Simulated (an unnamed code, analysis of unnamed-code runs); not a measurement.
# Br_S (site 1) in monolayer NbS2Br2: energy, spin and levels

Question: what does Br_S (site 1) cost in monolayer NbS2Br2, which spin state does it take, and where do its states lie against the vacuum level? Model: a cell of 40 host atoms with 1 S taken out and 1 Br put in, with vacuum above and below.

Calculated with the unnamed code; plane-wave PAW DFT, PBE, LDA and PBEsol; supercells relaxed in a periodic cell with vacuum, the primitive cell and the final single points with the Coulomb interaction cut along the normal.

## 1. The structure

The cell holds 40 atoms: 8 Nb, 15 S and 17 Br. Cell: a = 13.269 Å, b = 13.269 Å, c = 35.000 Å, α = 90.0°, β = 90.0°, γ = 119.2°. It derives from NbS2Br2 (NbS2Br2 monolayer (from P-1)), repeated 2×2×1. Vacuum lies along c. Nearest the centre at fractional (0.427, 0.301, 0.475): Br5 at 0.00 Å, S26 at 2.03 Å, Nb31 at 2.49 Å, Nb22 at 2.49 Å, Br27 at 3.37 Å, Br8 at 3.37 Å, Br29 at 3.50 Å, Br10 at 3.50 Å.

As a file:

```xyz
40
Lattice="13.2692 0.0389 0.0000 -6.5131 11.5608 0.0000 0.0000 0.0000 35.0000" Properties=species:S:1:pos:R:3
Nb   -0.0023    0.0042   17.5000
Nb   -0.7672    4.3334   17.5000
S     2.1643    0.8595   18.3665
S    -1.9261    5.2083   19.5352
Br    3.7008    3.4976   16.6335
S    -2.1000    4.9098   15.4648
Br   -1.0405    2.0792   19.0477
Br    1.5499    4.4542   19.0478
Br    0.2710    2.2584   15.9523
Br    1.0587    5.6833   15.9522
Nb   -3.2589    5.7846   17.5000
Nb   -4.0238   10.1138   17.5000
S    -1.0923    6.6399   18.3665
S    -5.1826   10.9887   19.5352
S     0.4443    9.2780   16.6335
S    -5.3566   10.6902   15.4648
Br   -4.2971    7.8596   19.0477
Br   -1.7067   10.2346   19.0478
Br   -2.9855    8.0388   15.9523
Br   -2.1979   11.4637   15.9522
Nb    6.6323    0.0237   17.5000
Nb    5.8674    4.3529   17.5000
S     8.7989    0.8790   18.3665
S     4.7086    5.2277   19.5352
S    10.3355    3.5170   16.6335
S     4.5346    4.9292   15.4648
Br    5.5941    2.0987   19.0477
Br    8.1845    4.4736   19.0478
Br    6.9056    2.2779   15.9523
Br    7.6933    5.7028   15.9522
Nb    3.3758    5.8041   17.5000
Nb    2.6109   10.1333   17.5000
S     5.5424    6.6594   18.3665
S     1.4520   11.0081   19.5352
S     7.0789    9.2974   16.6335
S     1.2781   10.7096   15.4648
Br    2.3376    7.8791   19.0477
Br    4.9280   10.2540   19.0478
Br    3.6491    8.0582   15.9523
Br    4.4367   11.4832   15.9522
```

The cell's shortest repeat is 13.3 Å.

## 2. The perfect sheet

One layer is cut from the bulk crystal and relaxed, atoms and in-plane cell, with the Coulomb interaction cut along the normal so that the layer doesn't feel its images.

Contents of cell/input.yaml:

```yaml
crystal:
  lattice:
    - [6.622945, 0.0, 0.0]
    - [-3.267765, 5.767036, 0.0]
    - [0.0, 0.0, 28.07475]
  atoms:
    - { symbol: Nb, position: [0.0, 0.0, 0.5000908] }
    - { symbol: Nb, position: [0.2519364, 0.7495533, 0.4999092] }
    - { symbol: S, position: [0.4007622, 0.1494203, 0.5311475] }
    - { symbol: S, position: [0.1559837, 0.9037747, 0.5725697] }
    - { symbol: S, position: [0.8511742, 0.600133, 0.4688525] }
    - { symbol: S, position: [0.0959527, 0.8457786, 0.4274303] }
    - { symbol: Br, position: [0.0161093, 0.3580472, 0.5550797] }
    - { symbol: Br, position: [0.608139, 0.7636996, 0.5550942] }
    - { symbol: Br, position: [0.235827, 0.391506, 0.4449203] }
    - { symbol: Br, position: [0.6437974, 0.9858537, 0.4449058] }
  periodic: [true, true, false]
basis:
  ecutwfc: 420
  xc_grid: 2
hamiltonian:
  xc: pbe
kpoints:
  mp_grid: { grid: [6, 6, 1] }
scf:
  occupations: { method: fermi_dirac, width: 0.02 }
  max_iter: 60
relax:
  f_tol: 0.005
  max_steps: 60
  cell: {}
output:
  forces: true
checkpoint:
  write: "../cell.run"
  compress: false
  write_wavefunctions: false
  write_every: 100000
```

Command:

```console
$ dft run input.yaml --threads 4 --pin off --max-ram 10362MiB --backend cpu --events-out ev --progress --plain --runs-dir out
```

Numbers of over 12 decimals in the logs are rounded to 6 here.

The program printed:

```text
[... repeated set-up lines and file paths are left out, and long positions are rounded to six places ...]
Warning: crystal.periodic: the lattice vector that does not repeat stood 0.000° off the slab's normal, 28.075 Å along it as the deck builds it. [...]
crystal.periodic: the lattice vector that does not repeat stood 0.000° off the slab's normal, 28.075 Å along it as the deck builds it. [...]
Engine: dft, aarch64-unknown-linux-gnu
Pseudopotentials: kind: paw
Pseudopotential: Nb, paw, valence charge 13, recommended cutoff 420 eV (normal), Nb.paw
Pseudopotential: S, paw, valence charge 6, recommended cutoff 420 eV (normal), S.paw
Pseudopotential: Br, paw, valence charge 7, recommended cutoff 420 eV (normal), Br.paw
Functional definition: PBE
  parameter kappa = 0.804
  parameter beta = 0.066725
  exchange = pbe_x(kappa = kappa, mu = beta*pi^2/3)
  correlation = pbe_c(beta = beta)
Crystal: 10 atoms, lattice volume = 1220.304 Å³
Basis set: ecut = 420 eV, 23787 PW (Γ), exchange–correlation on 90×90×432 points (8 copies of the dense FFT grid, shifted against one another)
Bands: 49, of which v1, the nominal top of the filled ones, is band 39 counted from 1 (38 counted from 0)
Symmetry: 2 space group operations
Space group: P-1 (ITA 2), of the structure as read, at distance tolerance 1.1e-4 Å
k-points: 20 of 36
Non-local potential: Nb, projectors of the file, l = 0: 3, l = 1: 2, l = 2: 2, l = 3: 1
Non-local potential: S, projectors of the file, l = 0: 2, l = 1: 2, l = 2: 2
Non-local potential: Br, projectors of the file, l = 0: 2, l = 1: 2, l = 2: 2
PAW form: soft (Blöchl's): semilocal exchange-correlation on the pseudo side does not see the compensation charge
PAW one-centre angular grid: Nb, 590 points (default); XC on 64 Gauss nodes
PAW one-centre angular grid: S, 110 points (default); XC on 64 Gauss nodes
PAW one-centre angular grid: Br, 110 points (default); XC on 64 Gauss nodes
Initial density: superposition of atomic densities (neutral atoms: chi_scale 0, normalization atom), corrected by the library's trained network
Initial wavefunctions: pseudopotential atomic-orbital guess
Functional: x = pbe(κ = 0.804, μ = 0.219515), c = pbe(β = 0.066725)
SCF iter   1: F=—  HF=-23854.229899 eV  |F-HF|=—  |Δ(HF+E_count)|=         —  Δρ=2.03e-3  dr2=3.27e-2  ethr=1.77e-3  ⟨swp⟩=14.1  Hψ=6619  notcnv=0
preconditioner: auto → Resta (q_TF=auto, 1.725 Å⁻¹)  ε∞=2.0  [insulator: Δε(μ)=1.602 eV  Ē_g=8.554 eV  σ=0.020 eV  W_gap=1.00  n_scr=94 (ndim 8)  ℏωp=8.4 eV  f_vac=0.773  D(μ)=0.00/eV (n_scr^D=0)  ε∞_Penn≈2.0  vacuum switching on, ρ_ref=5.3e-3 e/Å³]
SCF iter   2: F=—  HF=-23854.239820 eV  |F-HF|=—  |Δ(HF+E_count)|=   9.92e-3  Δρ=1.19e-3  dr2=2.12e-2  ethr=4.19e-5  ⟨swp⟩=3.9  Hψ=2552  notcnv=0  defer=53
[...]
basis re-selected at this cell: Δ(F+E_penalty+E_count) = -1.125e-4 eV, ΔP = -0.000 N/m vs the last step (what re-selecting the basis moved, of the pressure what is left beyond the Pulay correction that the steps carried, after the strain that the cell walked [...]
SCF converged after 6 iterations
Free energy (F): -23854.257883 eV
Harris-Foulkes:  -23854.257883 eV  (|F-HF|=7.65e-8)
Internal energy: -23854.257883 eV  (E = F + TS)
E sigma→0 (E₀):  -23854.257883 eV
Fermi energy:    -4.810360 eV
--- Per-component energies (eV) ---
  E_band       = -1391.981166
  E_kinetic    = 1743.979110
  E_local      = -95917.837358  (includes V_loc(G=0)·N_el)
  E_nonlocal   = 634.421163
  E_hartree    = 46806.699777
  E_xc         = -1794.452953
  E_vxc        = -1185.941167  (∫ρ·V_xc dr)
  E_paw        = -17533.922626  (= ΣΔE_a)
  E_vpaw       = -280.002939  (= ΣTr[D̂ρ^β])
  E_aug_tail   = 0.000019  (compensation charges beyond the density's cutoff)
  E_ewald      = 42206.854986
  E_smearing   = -0.000000  (= −TS)
  E_closure    = 0.000000  (closes the sum)
  Σ components = -23854.257883   (vs F -23854.257883, Δ=0.00e0)
--- Forces (eV/Å), atoms counted from 1 ---
  atom   1  Nb     0.00450220    -0.00249270    -0.00002780
  atom   2  Nb    -0.00450220     0.00249270     0.00002780
  atom   3  S     -0.00105513    -0.00179952     0.00092494
  atom   4  S     -0.00026739    -0.00031118    -0.00184121
  atom   5  S      0.00105513     0.00179952    -0.00092494
  atom   6  S      0.00026739     0.00031118     0.00184121
  atom   7  Br     0.00020942     0.00050945     0.00069477
  atom   8  Br     0.00033184     0.00040014     0.00068058
  atom   9  Br    -0.00020942    -0.00050945    -0.00069477
  atom  10  Br    -0.00033184    -0.00040014    -0.00068058
  max |Σ_I F_I| component: 5.42e-20 eV/Å
--- 2D stress c σ (N/m, compression-positive) ---
       -0.000569      -0.002283      -0.000000
       -0.002283      -0.002889      -0.000000
       -0.000000      -0.000000      -0.000000
  P = ½ c Tr σ = -0.0017 N/m
--- Relaxed structure (5 steps of the walk, 5 accepted, 1 SCFs on fresh bases) ---
  F+E_penalty+E_count = -23854.25788297 eV   max|allowed force component| = 4.502e-3 eV/Å   (the final SCF, on the basis selected at the relaxed cell)
  cell:  # Å, volume = 1227.3131 Å³
    - [6.634622, 0.019470, 0]
    - [-3.256573, 5.780397, 0]
    - [0, 0, 31.9495047403]
  atoms:
    - { symbol: Nb, position: [1.258264077613904e-5, 0.000728, 0.439362] }
    - { symbol: Nb, position: [0.251924, 0.748825, 0.439361] }
    - { symbol: S, position: [0.398544, 0.147356, 0.466482] }
    - { symbol: S, position: [0.151705, 0.900509, 0.503063] }
    - { symbol: S, position: [0.853393, 0.602198, 0.412240] }
    - { symbol: S, position: [0.100231, 0.849044, 0.375660] }
    - { symbol: Br, position: [0.019698, 0.359639, 0.487805] }
    - { symbol: Br, position: [0.610830, 0.768509, 0.487805] }
    - { symbol: Br, position: [0.232238, 0.389915, 0.390918] }
    - { symbol: Br, position: [0.641106, 0.981044, 0.390917] }
```

The job ended after 2.2 min (4 threads of Arm Neoverse V1, shared host; peak memory 2.3 GiB).

The in-plane vectors went from 6.623 and 6.628 Å, as in the bulk, to 6.635 and 6.635 Å; the layer is 4.07 Å thick between its outer atoms.

## 3. Does the sheet stay flat and symmetric?

The defect-free supercell is relaxed from atoms displaced by 0.08 Å at random. A buckling or a charge-density wave of the sheet itself would otherwise be counted to the defect.

Contents of pristine.relax/input.yaml:

```yaml
crystal:
  lattice:
    - [13.2692435759, 0.0389390087, 0.0]
    - [-6.5131458994, 11.5607936632, 0.0]
    - [0.0, 0.0, 16.0]
  atoms:
    - { symbol: Nb, position: [6.2913e-06, 0.0003641137, 0.5000007313] }
    - { symbol: Nb, position: [0.1259618987, 0.3744125263, 0.4999992687] }
    - { symbol: S, position: [0.1992719122, 0.0736777535, 0.5541564894] }
    - { symbol: S, position: [0.0758526334, 0.4502545371, 0.627201872] }
[... 30 atom lines left out ...]
    - { symbol: S, position: [0.9266962778, 0.8010988865, 0.4458435106] }
    - { symbol: S, position: [0.5501155566, 0.9245221029, 0.372798128] }
    - { symbol: Br, position: [0.5098491785, 0.6798193238, 0.5967339676] }
    - { symbol: Br, position: [0.8054150417, 0.8842545026, 0.5967347283] }
    - { symbol: Br, position: [0.6161190115, 0.6949573162, 0.4032660324] }
    - { symbol: Br, position: [0.8205531483, 0.9905221374, 0.4032652717] }
basis:
  ecutwfc: 420
  xc_grid: 2
hamiltonian:
  xc: pbe
kpoints:
  mp_grid: { grid: [1, 1, 1] }
scf:
  occupations: { method: fermi_dirac, width: 0.01 }
  max_iter: 60
output:
  forces: true
relax:
  f_tol: 0.015
  max_steps: 100
  random_displacement: { amplitude: 0.08, seed: 5580 }
```

The program printed:

```text
[...]
Warning: crystal.lattice misses the space group found at crystal.symmetry.tolerance 1.0e-5 in a digit that the deck types, which is why this is a warning: making the lattice exact moves one of its numbers by a whole unit of that number's last typed decimal, [...]
[...]
Crystal: 40 atoms, lattice volume = 2458.506 Å³
Basis set: ecut = 420 eV, 48017 PW (Γ), exchange–correlation on 180×180×216 points (8 copies of the dense FFT grid, shifted against one another)
Bands: 196, of which v1, the nominal top of the filled ones, is band 156 counted from 1 (155 counted from 0)
Symmetry: 1 space group operations
k-points: 1
[...]
SCF iter   1: F=—  HF=-95415.758106 eV  |F-HF|=—  |Δ(HF+E_count)|=         —  Δρ=2.95e-3  dr2=1.54e-1  ethr=1.77e-3  ⟨swp⟩=8.0  Hψ=908  notcnv=0
[...]
- { symbol: S, position: [0.074149, 0.949166, 0.627431] }
    - { symbol: S, position: [0.426388, 0.801253, 0.445432] }
    - { symbol: S, position: [0.050691, 0.925486, 0.373204] }
    - { symbol: Br, position: [0.008519, 0.679662, 0.596684] }
    - { symbol: Br, position: [0.304735, 0.883511, 0.596765] }
    - { symbol: Br, position: [0.116163, 0.694958, 0.404047] }
    - { symbol: Br, position: [0.320049, 0.991051, 0.404077] }
    - { symbol: Nb, position: [0.499461, 0.000192, 0.500390] }
    - { symbol: Nb, position: [0.625230, 0.374305, 0.500372] }
[...]
- { symbol: Nb, position: [0.499412, 0.500212, 0.500298] }
    - { symbol: Nb, position: [0.625367, 0.874371, 0.500292] }
    - { symbol: S, position: [0.698281, 0.573214, 0.555361] }
    - { symbol: S, position: [0.574353, 0.949105, 0.627450] }
    - { symbol: S, position: [0.926440, 0.801335, 0.445295] }
    - { symbol: S, position: [0.550460, 0.925428, 0.373237] }
    - { symbol: Br, position: [0.508675, 0.679663, 0.596661] }
    - { symbol: Br, position: [0.804771, 0.883519, 0.596581] }
    - { symbol: Br, position: [0.616162, 0.694906, 0.403949] }
    - { symbol: Br, position: [0.820011, 0.990973, 0.403868] }
[key lines of the parts left out:]
SCF converged after 8 iterations
Free energy (F): -95417.196346 eV
Fermi energy:    -0.197966 eV
```

It took 53 s on 4 threads; peak memory 1.9 GiB.

At the zone centre alone the symmetric supercell lies within 5 meV an atom of the primitive cell's dense mesh.

It ends 0.002 eV below the symmetric cell, so the symmetric sheet is kept as the host.

## 4. Band edges against the vacuum level

With the interaction cut along the normal, the potential far from the sheet is the zero of energy, so band edges and defect states of different cells share one scale, as long as a cell has no dipole along the normal.

Contents of host/input.yaml:

```yaml
crystal:
  lattice:
    - [6.634621788, 0.0194695043, 0.0]
    - [-3.2565729497, 5.7803968316, 0.0]
    - [0.0, 0.0, 35.0]
  atoms:
    - { symbol: Nb, position: [1.25826e-05, 0.0007282274, 0.5000003343] }
    - { symbol: Nb, position: [0.2519237974, 0.7488250526, 0.4999996657] }
    - { symbol: S, position: [0.3985438243, 0.1473555071, 0.5247572523] }
    - { symbol: S, position: [0.1517052667, 0.9005090742, 0.5581494272] }
    - { symbol: S, position: [0.8533925557, 0.6021977729, 0.4752427477] }
    - { symbol: S, position: [0.1002311133, 0.8490442058, 0.4418505728] }
    - { symbol: Br, position: [0.0196983571, 0.3596386476, 0.5442212423] }
    - { symbol: Br, position: [0.6108300833, 0.7685090053, 0.5442215901] }
    - { symbol: Br, position: [0.2322380229, 0.3899146324, 0.4557787577] }
    - { symbol: Br, position: [0.6411062967, 0.9810442747, 0.4557784099] }
  periodic: [true, true, false]
basis:
  ecutwfc: 420
  xc_grid: 2
hamiltonian:
  xc: pbe
kpoints:
  mp_grid: { grid: [2, 2, 1] }
  band_path: { path: [VBM, CBM], npoints: 1 }
scf:
  occupations: { method: fixed }
  max_iter: 60
output:
  forces: true
  eigenvalues: true
  write_potential: true
  volumetric_format: npy
```

The program printed:

```text
[...]
Warning: the atoms were moved onto the symmetric positions of the space group found under crystal.symmetry.tolerance 1.0e-5 (fractional; [...]
[...]
Crystal: 10 atoms, lattice volume = 1344.495 Å³
Basis set: ecut = 420 eV, 26261 PW (Γ), exchange–correlation on 90×90×480 points (8 copies of the dense FFT grid, shifted against one another)
Bands: 49, of which v1, the nominal top of the filled ones, is band 39 counted from 1 (38 counted from 0)
Symmetry: 4 space group operations
[...]
k-points: 3 of 4
[...]
SCF iter   1: F=—  HF=-23854.282611 eV  |F-HF|=—  |Δ(HF+E_count)|=         —  Δρ=1.89e-3  dr2=2.65e-2  ethr=1.77e-3  ⟨swp⟩=6.7  Hψ=787  notcnv=0  defer=24
[...]
SCF iter   8: F=-23854.298489 eV  HF=-23854.298489 eV  |F-HF|=1.27e-7  |Δ(HF+E_count)|=   1.91e-7  Δρ=1.59e-6  dr2=2.84e-8  ethr=1.28e-10  ⟨swp⟩=26.3  Hψ=1725  notcnv=0
SCF 1 converged in 8 iterations: F = -23854.298489 eV  dr2 = 2.84e-8
[...]
NSCF: frozen V_eff on 13 k-points
[...]
WARN: The output density's exchange-correlation potential varies sharply where the density is thin. Do not read a vacuum level from v_tot or v_xc, or from such a field of the output density. [...]
SCF converged after 8 iterations
Free energy (F): -23854.298489 eV
[...]
Internal energy: -23854.298489 eV  (E = F + TS)
E sigma→0 (E₀):  -23854.298489 eV
Fermi energy:    -5.619402 eV
[...]
--- Forces (eV/Å), atoms counted from 1 ---
  atom   1  Nb     0.01729559    -0.01007352     0.00000000
  atom   2  Nb    -0.01729559     0.01007352     0.00000000
  atom   3  S      0.00266371     0.00457342     0.00960518
  atom   4  S     -0.00710210    -0.01219385    -0.02690083
  atom   5  S     -0.00266371    -0.00457342    -0.00960518
  atom   6  S      0.00710210     0.01219385     0.02690083
  atom   7  Br    -0.00778640     0.01464258    -0.01398438
  atom   8  Br     0.01657797     0.00045197    -0.01398438
  atom   9  Br     0.00778640    -0.01464258     0.01398438
  atom  10  Br    -0.01657797    -0.00045197     0.01398438
  max |Σ_I F_I| component: 3.47e-18 eV/Å
--- Band table (eV) ---
[...]
[... further k-points left out ...]
```

Wall time 31 s (4 threads); peak memory 1.8 GiB.

The band edges were searched for over the zone, on the density of this mesh. The valence top lies 5.61 eV and the conduction bottom 4.04 eV below the vacuum level: a gap of 1.57 eV.

(Part 1 of 3 ends here.)

[Logs are printed without paths, hosts, clocks, repeated set-up lines and the standing remarks that a program may print on its own settings, such as how far it seeks lower states.]

[Hosts, paths, dates, database ids (printed as entryN), source tags and the programs' standing remarks are cut or masked in the printed files.]

[Maps of the electrostatic potential energy from the unnamed code leave out the sawtooth potential of an applied field or a dipole correction, so their vacuum need not be flat.]
